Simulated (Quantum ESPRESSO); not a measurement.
# How SrCd2P2 (P-3m1) screens a charge (Quantum ESPRESSO)

Aim: the relaxed cell of SrCd2P2 (P-3m1) and its electronic and static dielectric tensors, which screen a charged defect from its periodic copies.

Method: Quantum ESPRESSO plane-wave DFT, PBEsol, GBRV 1.5 PBEsol potentials, in Quantum ESPRESSO 7.5.

## (1) The starting structure

It takes space group P-3m1 (No. 164, trigonal). The conventional cell has a = 4.360 Å, b = 4.360 Å, c = 7.312 Å, α = 90.00°, β = 90.00°, γ = 120.00°. Nearest to Sr lie 6 P at 3.13 Å. Nearest to Cd lie 4 P at 2.64 to 2.78 Å. Nearest to P lie 4 Cd at 2.64 to 2.78 Å and 3 Sr at 3.13 Å. Farther neighbours are not listed.

## (2) Relaxing cell and atoms

Linear response needs a structure at rest, so cell and atoms are relaxed first, and a last SCF run takes the basis of the final cell.

File pw.in:

```
&CONTROL
  calculation = 'vc-relax'
  prefix = 'pwscf'
  outdir = './tmp'
  pseudo_dir = './pseudo'
  tprnfor = .true.
  tstress = .true.
  disk_io = 'low'
  nstep = 70
  forc_conv_thr = 0.00019
  etot_conv_thr = 0.0001
/
&SYSTEM
  ibrav = 0
  A = 4.3595222
  nat = 5
  ntyp = 3
  ecutwfc = 40
  ecutrho = 324
  nbnd = 26
  occupations = 'fixed'
/
&ELECTRONS
  conv_thr = 5d-09
  electron_maxstep = 100
  mixing_beta = 0.5
/
&IONS
  ion_dynamics = 'bfgs'
/
&CELL
  press_conv_thr = 0.3
/
ATOMIC_SPECIES
Sr    87.6200 sr_pbesol_v1.uspp.F.UPF
Cd   112.4140 cd_pbesol_v1.uspp.F.UPF
P     30.9738 p_pbesol_v1.5.uspp.F.UPF
CELL_PARAMETERS alat
   1.0000000000    0.0000000000    0.0000000000
  -0.5000000000    0.8660254098    0.0000000000
   0.0000000000    0.0000000000    1.6771411555
ATOMIC_POSITIONS alat
Sr     0.0000000000    0.0000000000    0.0000000000
Cd    -0.0000000050    0.5773502761    1.0647687521
Cd     0.5000000050    0.2886751337    0.6123724034
P      0.5000000050    0.2886751337    1.2506018789
P     -0.0000000050    0.5773502761    0.4265392766
K_POINTS automatic
7 7 4 0 0 0
```

Started as:

```
$ OMP_NUM_THREADS=1 mpirun -n 4 pw.x -nk 4 -in pw.in > pw.out
```

The log of the run:

```text
[shortened: banners, details of potentials and solvers, and blank lines are left out]
     Message from routine setup:
     using ibrav=0 with symmetry is DISCOURAGED, use correct ibrav instead
     K-points division:     npool     =       4
     G-vector sticks info
     bravais-lattice index     =            0
     lattice parameter (alat)  =       8.2383  a.u.
     unit-cell volume          =     812.1075 (a.u.)^3
     number of atoms/cell      =            5
     number of atomic types    =            3
     number of electrons       =        44.00
     number of Kohn-Sham states=           26
     kinetic-energy cutoff     =      40.0000  Ry
     charge density cutoff     =     324.0000  Ry
     scf convergence threshold =      5.0E-09
     mixing beta               =       0.5000
     number of iterations used =            8  plain     mixing
     energy convergence thresh.=      1.0E-04
     force convergence thresh. =      1.9E-04
     press convergence thresh. =      3.0E-01
     Exchange-correlation= SLA  PW   PSX  PSC
                           (   1   4  10   8   0   0   0)
     nstep                     =           70
     crystal axes: (cart. coord. in units of alat)
               a(1) = (   1.000000   0.000000   0.000000 )
               a(2) = (  -0.500000   0.866025   0.000000 )
               a(3) = (   0.000000   0.000000   1.677141 )
     PseudoPot. # 1 for Sr read from file:
     sr_pbesol_v1.uspp.F.UPF
     Pseudo is Ultrasoft + core correction, Zval = 10.0
[...]
PseudoPot. # 2 for Cd read from file:
     cd_pbesol_v1.uspp.F.UPF
     Pseudo is Ultrasoft + core correction, Zval = 12.0
[...]
PseudoPot. # 3 for P  read from file:
     p_pbesol_v1.5.uspp.F.UPF
     Pseudo is Ultrasoft + core correction, Zval =  5.0
[...]
atomic species   valence    mass     pseudopotential
     Sr               10.00    87.62000     Sr( 1.00)
     Cd               12.00   112.41400     Cd( 1.00)
     P                 5.00    30.97380     P ( 1.00)
     12 Sym. Ops., with inversion, found
     site n.     atom                  positions (alat units)
         1        Sr     tau(   1) = (   0.0000000   0.0000000   0.0000000  )
         2        Cd     tau(   2) = (  -0.0000000   0.5773503   1.0647688  )
[...]
number of k points=    28
                       cart. coord. in units 2pi/alat
        k(    1) = (   0.0000000   0.0000000   0.0000000), wk =   0.0102041
        k(    2) = (   0.0000000   0.0000000   0.1490632), wk =   0.0204082
[...]
Dense  grid:    79981 G-vectors     FFT dimensions: (  48,  48,  80)
     Smooth grid:    27775 G-vectors     FFT dimensions: (  36,  36,  60)
     Check: negative core charge=   -0.000001
     starting charge      42.9688, renormalised to      44.0000
     Self-consistent Calculation
     iteration #  1     ecut=    40.00 Ry     beta= 0.50
     total energy              =    -330.10883139 Ry
     estimated scf accuracy    <       0.37944846 Ry
     iteration #  2     ecut=    40.00 Ry     beta= 0.50
[...]
total energy              =    -330.20960815 Ry
     estimated scf accuracy    <          9.3E-09 Ry
     iteration # 10     ecut=    40.00 Ry     beta= 0.50
[...]
k = 0.0000 0.0000 0.0000 (  3465 PWs)   bands (ev):
   -26.7176  -8.8752  -8.7187  -8.7187  -2.5918  -2.0300  -0.4997  -0.4997
    -0.4735  -0.4735  -0.1441  -0.1441  -0.0023   0.1673   0.1673   0.2948
[...]
k = 0.0000 0.0000 0.1491 (  3466 PWs)   bands (ev):
   -26.7176  -8.8764  -8.7187  -8.7187  -2.4951  -2.0921  -0.5026  -0.5026
    -0.4703  -0.4703  -0.1413  -0.1413  -0.0074   0.1303   0.1634   0.1634
[...]
[... the bands of further k-points are left out ...]
     highest occupied, lowest unoccupied level (ev):     8.2299    8.8527
!    total energy              =    -330.20960818 Ry
     estimated scf accuracy    <          1.3E-09 Ry
[...]
convergence has been achieved in  10 iterations
     Forces acting on atoms (cartesian axes, Ry/au):
     atom    1 type  1   force =    -0.00000000    0.00000000    0.00000000
     atom    2 type  2   force =     0.00000000   -0.00000000   -0.00001681
[...]
Total force =     0.000241     Total SCF correction =     0.000092
[...]
total   stress  (Ry/bohr**3)                   (kbar)     P=      -22.86
  -0.00015282  -0.00000000   0.00000000          -22.48       -0.00        0.00
   0.00000000  -0.00015282   0.00000000            0.00      -22.48        0.00
[...]
number of scf cycles    =   1
     number of bfgs steps    =   0
     enthalpy           new  =    -330.2096081788 Ry
     new trust radius        =       0.0228748282 bohr
[...]
new unit-cell volume =    802.67972 a.u.^3 (   118.94486 Ang^3 )
[...]
CELL_PARAMETERS (alat=  8.23830299)
   0.996179613   0.000000000   0.000000000
  -0.498089807   0.862716858   0.000000000
[...]
ATOMIC_POSITIONS (alat)
Sr              -0.0000000000        0.0000000000        0.0000000000
Cd              -0.0000000050        0.5751445749        1.0604932921
[...]
Self-consistent Calculation
[... 72 further cycles ...]
     iteration #  3     ecut=    40.00 Ry     beta= 0.50
     total energy              =    -330.21138156 Ry
     estimated scf accuracy    <       0.00318449 Ry
     iteration #  4     ecut=    40.00 Ry     beta= 0.50
     c_bands:  1 eigenvalues not converged
[...]
c_bands:  1 eigenvalues not converged
[...]
total energy              =    -330.21184976 Ry
     estimated scf accuracy    <          1.3E-10 Ry
     iteration # 12     ecut=    40.00 Ry     beta= 0.50
     End of self-consistent calculation
          k = 0.0000 0.0000 0.0000 (  3369 PWs)   bands (ev):
   -26.0806  -8.2878  -8.0951  -8.0951  -2.2986  -1.6748  -0.1240  -0.1240
    -0.0954  -0.0954   0.2641   0.2641   0.4190   0.6025   0.6025   0.7402
[...]
k =-0.0000-0.0000 0.1517 (  3351 PWs)   bands (ev):
   -26.0806  -8.2896  -8.0951  -8.0951  -2.1905  -1.7421  -0.1277  -0.1277
    -0.0910  -0.0910   0.2678   0.2678   0.4093   0.5494   0.5975   0.5975
[...]
[... the bands of further k-points are left out ...]
     highest occupied, lowest unoccupied level (ev):     8.7356    9.4945
!    total energy              =    -330.21184976 Ry
     estimated scf accuracy    <          1.3E-11 Ry
     The total energy is the sum of the following terms:
     one-electron contribution =     -75.75660137 Ry
     hartree contribution      =      68.98097749 Ry
     xc contribution           =    -108.09401658 Ry
     ewald contribution        =    -215.34220931 Ry
     convergence has been achieved in  12 iterations
     Forces acting on atoms (cartesian axes, Ry/au):
     atom    1 type  1   force =    -0.00000000    0.00000000    0.00000000
     atom    2 type  2   force =    -0.00000000   -0.00000000    0.00008510
[...]
Total force =     0.000169     Total SCF correction =     0.000015
          total   stress  (Ry/bohr**3)                   (kbar)     P=       -0.86
  -0.00000499  -0.00000000   0.00000000           -0.73       -0.00        0.00
  -0.00000000  -0.00000499   0.00000000           -0.00       -0.73        0.00
[...]
JOB DONE.
```

Wall time 6.3 min (4 MPI ranks of Intel Xeon Platinum 8259CL at 2.50GHz (Skylake/Cascade Lake), shared host); peak memory 0.65 GiB.

The volume goes from 120.34 to 115.63 Å³, a change of -3.9 %.

## (3) Response to a field and to displacements

After an SCF run on the relaxed cell, ph.x solves the response to a uniform field (electronic tensor, Born charges) and to each displacement at the zone centre; dynmat.x imposes the sum rule and adds the polar modes' share, which gives the static tensor.

File pw.in:

```
&CONTROL
  calculation = 'scf'
  prefix = 'pwscf'
  outdir = './tmp'
  pseudo_dir = './pseudo'
  tprnfor = .true.
  disk_io = 'low'
/
&SYSTEM
  ibrav = 0
  A = 4.31114949
  nat = 5
  ntyp = 3
  ecutwfc = 40
  ecutrho = 324
  nbnd = 26
  occupations = 'fixed'
/
&ELECTRONS
  conv_thr = 5d-09
  electron_maxstep = 100
  mixing_beta = 0.5
/
ATOMIC_SPECIES
Sr    87.6200 sr_pbesol_v1.uspp.F.UPF
Cd   112.4140 cd_pbesol_v1.uspp.F.UPF
P     30.9738 p_pbesol_v1.5.uspp.F.UPF
CELL_PARAMETERS alat
   0.9999999998    0.0000000000    0.0000000000
  -0.4999999999    0.8660254098    0.0000000000
   0.0000000000    0.0000000000    1.6663835437
ATOMIC_POSITIONS alat
Sr     0.0000000000    0.0000000000    0.0000000000
Cd    -0.0000000050    0.5773502761    1.0585952591
Cd     0.5000000049    0.2886751337    0.6077882846
P      0.5000000049    0.2886751337    1.2468666938
P     -0.0000000050    0.5773502761    0.4195168500
K_POINTS automatic
6 6 4 0 0 0
```

File ph.in:

```
dielectric tensors
&INPUTPH
  prefix = 'pwscf'
  outdir = './tmp'
  tr2_ph = 1d-15
  epsil = .true.
  trans = .true.
  fildyn = 'dyn'
  alpha_mix(1) = 0.5
/
0.0 0.0 0.0
```

File dynmat.in:

```
&INPUT
  fildyn = 'dyn'
  asr = 'crystal'
  lperm = .true.
/
```

Started as:

```
$ OMP_NUM_THREADS=1 mpirun -n 4 pw.x -nk 4 -in pw.in > pw.out
$ OMP_NUM_THREADS=1 mpirun -n 4 ph.x -nk 4 -in ph.in > ph.out
$ OMP_NUM_THREADS=1 dynmat.x -in dynmat.in > dynmat.out
```

The log of the run:

```text
[shortened: banners, details of potentials and solvers, and blank lines are left out]
[banner, memory and clock lines left out]
     ./tmp/pwscf.save/
     IMPORTANT: XC functional enforced from input :
     Exchange-correlation= PBESOL
                           (   1   4  10   8   0   0   0)
     Any further DFT definition will be discarded
     Please, verify this is what you really want
     G-vector sticks info
     Check: negative core charge=   -0.000001
     Number and degeneracy of irreps per q-point
       N         xq(1)         xq(2)         xq(3)   N irreps
       1   0.000000000   0.000000000   0.000000000      10
        1   1   2   2   1   1   1   2   2   2
     Calculation of q =    0.0000000   0.0000000   0.0000000
     dielectric tensors
     bravais-lattice index     =            0
     lattice parameter (alat)  =       8.1469  a.u.
     unit-cell volume          =     780.3357 (a.u.)^3
     number of atoms/cell      =            5
     number of atomic types    =            3
     kinetic-energy cut-off    =      40.0000  Ry
     charge density cut-off    =     324.0000  Ry
     convergence threshold     =      1.0E-15
     beta                      =       0.5000
     number of iterations used =            4
     Exchange-correlation= PBESOL
                           (   1   4  10   8   0   0   0)
     crystal axes: (cart. coord. in units of alat)
               a(1) = (  1.0000  0.0000  0.0000 )
               a(2) = ( -0.5000  0.8660  0.0000 )
               a(3) = (  0.0000  0.0000  1.6664 )
     Atoms inside the unit cell:
     site n.  atom      mass           positions (alat units)
        1  Sr     87.6200   tau(    1) = (    0.00000    0.00000    0.00000  )
        2  Cd    112.4140   tau(    2) = (   -0.00000    0.57735    1.05860  )
        3  Cd    112.4140   tau(    3) = (    0.50000    0.28868    0.60779  )
        4  P      30.9738   tau(    4) = (    0.50000    0.28868    1.24687  )
        5  P      30.9738   tau(    5) = (   -0.00000    0.57735    0.41952  )
     Computing dynamical matrix for
                    q = (   0.0000000   0.0000000   0.0000000 )
     13 Sym.Ops. (with q -> -q+G )
     G cutoff =  544.7148  (  76787 G-vectors)     FFT grid: ( 48, 48, 80)
     G cutoff =  268.9950  (  26719 G-vectors)  smooth grid: ( 36, 36, 60)
     number of k points=    24
                       cart. coord. in units 2pi/alat
        k(    1) = (   0.0000000   0.0000000   0.0000000), wk =   0.0138889
[... left out ...]
     PseudoPot. # 1 for Sr read from file:
     sr_pbesol_v1.uspp.F.UPF
     Pseudo is Ultrasoft + core correction, Zval = 10.0
[...]
PseudoPot. # 2 for Cd read from file:
     cd_pbesol_v1.uspp.F.UPF
     Pseudo is Ultrasoft + core correction, Zval = 12.0
[...]
PseudoPot. # 3 for P  read from file:
     p_pbesol_v1.5.uspp.F.UPF
     Pseudo is Ultrasoft + core correction, Zval =  5.0
[...]
Mode symmetry, D_3d (-3m)  point group:
     Electric field:
     Dielectric constant
     Born effective charges as d Force / d E
     Atomic displacements:
     There are   10 irreducible representations
     Representation     1      1 modes -  To be done
[... left out ...]
      Ez  (        0.00000        0.00000       -3.36807 )
           atom    5  P     Mean Z*:       -3.54175
      Ex  (       -3.62860        0.00000        0.00000 )
      Ey  (        0.00000       -3.62860       -0.00000 )
      Ez  (        0.00000        0.00000       -3.36807 )
          Effective charges Sum: Mean:       -0.37501
             -0.54783        0.00000        0.00000
[... left out ...]
          Effective charges (d Force / dE) in cartesian axis with asr applied:
           atom    1  Sr    Mean Z*:        2.73738
      E*x (        2.43604        0.00000        0.00000 )
      E*y (        0.00000        2.43604       -0.00000 )
      E*z (        0.00000       -0.00000        3.34006 )
           atom    2  Cd    Mean Z*:        2.09807
      E*x (        2.30101        0.00000       -0.00000 )
      E*y (        0.00000        2.30101        0.00000 )
      E*z (        0.00000       -0.00000        1.69217 )
           atom    3  Cd    Mean Z*:        2.09807
      E*x (        2.30101       -0.00000        0.00000 )
      E*y (       -0.00000        2.30101        0.00000 )
      E*z (        0.00000       -0.00000        1.69217 )
           atom    4  P     Mean Z*:       -3.46675
      E*x (       -3.51903        0.00000        0.00000 )
      E*y (       -0.00000       -3.51903        0.00000 )
      E*z (        0.00000        0.00000       -3.36219 )
           atom    5  P     Mean Z*:       -3.46675
      E*x (       -3.51903       -0.00000        0.00000 )
      E*y (        0.00000       -3.51903       -0.00000 )
      E*z (        0.00000        0.00000       -3.36219 )
     Representation #   1 mode #   1
     Self-consistent Calculation
[... left out ...]
     Self-consistent Calculation
[... left out ...]
     Self-consistent Calculation
[... left out ...]
          Dielectric constant in cartesian axis
          (      17.339422653       0.000000000       0.000000000 )
          (       0.000000000      17.339422420      -0.000000000 )
          (       0.000000000       0.000000000      12.348784180 )
[... left out ...]
     freq (    1) =      -0.208398 [THz] =      -6.951400 [cm-1]
     freq (    2) =      -0.160923 [THz] =      -5.367827 [cm-1]
     freq (    3) =      -0.160923 [THz] =      -5.367827 [cm-1]
     freq (    4) =       2.172317 [THz] =      72.460695 [cm-1]
     freq (    5) =       2.172317 [THz] =      72.460695 [cm-1]
     freq (    6) =       3.080704 [THz] =     102.761213 [cm-1]
     freq (    7) =       3.080704 [THz] =     102.761213 [cm-1]
     freq (    8) =       3.087024 [THz] =     102.972049 [cm-1]
     freq (    9) =       4.444968 [THz] =     148.268170 [cm-1]
     freq (   10) =       5.335343 [THz] =     177.967870 [cm-1]
     freq (   11) =       7.004545 [THz] =     233.646477 [cm-1]
     freq (   12) =       7.004545 [THz] =     233.646479 [cm-1]
     freq (   13) =       7.404357 [THz] =     246.982761 [cm-1]
     freq (   14) =       7.404357 [THz] =     246.982762 [cm-1]
     freq (   15) =       7.674522 [THz] =     255.994490 [cm-1]
[... left out ...]
     freq (   1-   1) =         -7.0  [cm-1]   --> A_2u L_2'       I
     freq (   2-   3) =         -5.4  [cm-1]   --> E_u  L_3'       I
     freq (   4-   5) =         72.5  [cm-1]   --> E_g  L_3        R
     freq (   6-   7) =        102.8  [cm-1]   --> E_u  L_3'       I
     freq (   8-   8) =        103.0  [cm-1]   --> A_1g L_1        R
     freq (   9-   9) =        148.3  [cm-1]   --> A_2u L_2'       I
     freq (  10-  10) =        178.0  [cm-1]   --> A_2u L_2'       I
     freq (  11-  12) =        233.6  [cm-1]   --> E_u  L_3'       I
     freq (  13-  14) =        247.0  [cm-1]   --> E_g  L_3        R
     freq (  15-  15) =        256.0  [cm-1]   --> A_1g L_1        R
```

Run time: 25 min. Hardware: 4 MPI ranks; peak memory 0.68 GiB.

dynmat.x ends with

```
# mode   [cm-1]    [THz]      IR
    1     -0.00   -0.0000    0.0000
    2      0.00    0.0000    0.0000
    3      0.00    0.0000    0.0000
    4     72.46    2.1723    0.0000
    5     72.46    2.1723    0.0000
    6    102.77    3.0809    0.1529
    7    102.77    3.0809    0.1529
    8    102.97    3.0870    0.0000
    9    148.27    4.4450    2.6217
   10    177.91    5.3335   18.3314
   11    233.64    7.0043   22.0310
   12    233.64    7.0043   22.0310
   13    246.98    7.4044    0.0000
   14    246.98    7.4044    0.0000
   15    255.99    7.6745    0.0000

Electronic dielectric permittivity tensor (relative, adimensional)
        17.339423    0.000000    0.000000
         0.000000   17.339422    0.000000
         0.000000   -0.000000   12.348784

 ... with zone-center polar mode contributions
        25.050659    0.000000   -0.000000
         0.000000   25.050659    0.000000
        -0.000000    0.000000   25.230933
```

Electronic dielectric tensor:

```
17.34  0.00  0.00
 0.00 17.34  0.00
 0.00  0.00 12.35
```

Static dielectric tensor:

```
25.05  0.00  0.00
 0.00 25.05  0.00
 0.00  0.00 25.23
```

Optical modes at the zone centre without the long-range field (cm⁻¹): 72, 72, 103, 103, 103, 148, 178, 234, 234, 247, 247, 256.

## (4) Outcome

```yaml
electronic_dielectric_constant_mean: 15.68
static_dielectric_constant_mean: 25.11
lowest_optical_mode: 72 cm⁻¹
highest_optical_mode_without_the_long_range_field: 256 cm⁻¹
```

What this shows: The electrons alone screen by 15.68 on average and the ions raise this to 25.11, so the ions give 38 % of the static constant. All optical modes are real, so the cell is stable against zone-centre distortions; other wavevectors weren't tested. A semilocal functional tends to give too large an electronic constant, the mesh wasn't converged for it, and all is harmonic and at 0 K.

[Logs are printed without paths, hosts, clocks, repeated set-up lines and the standing remarks that a program may print on its own settings, such as how far it seeks lower states.]

[Hosts, paths, dates, database ids (printed as entryN), source tags and the programs' standing remarks are cut or masked in the printed files.]
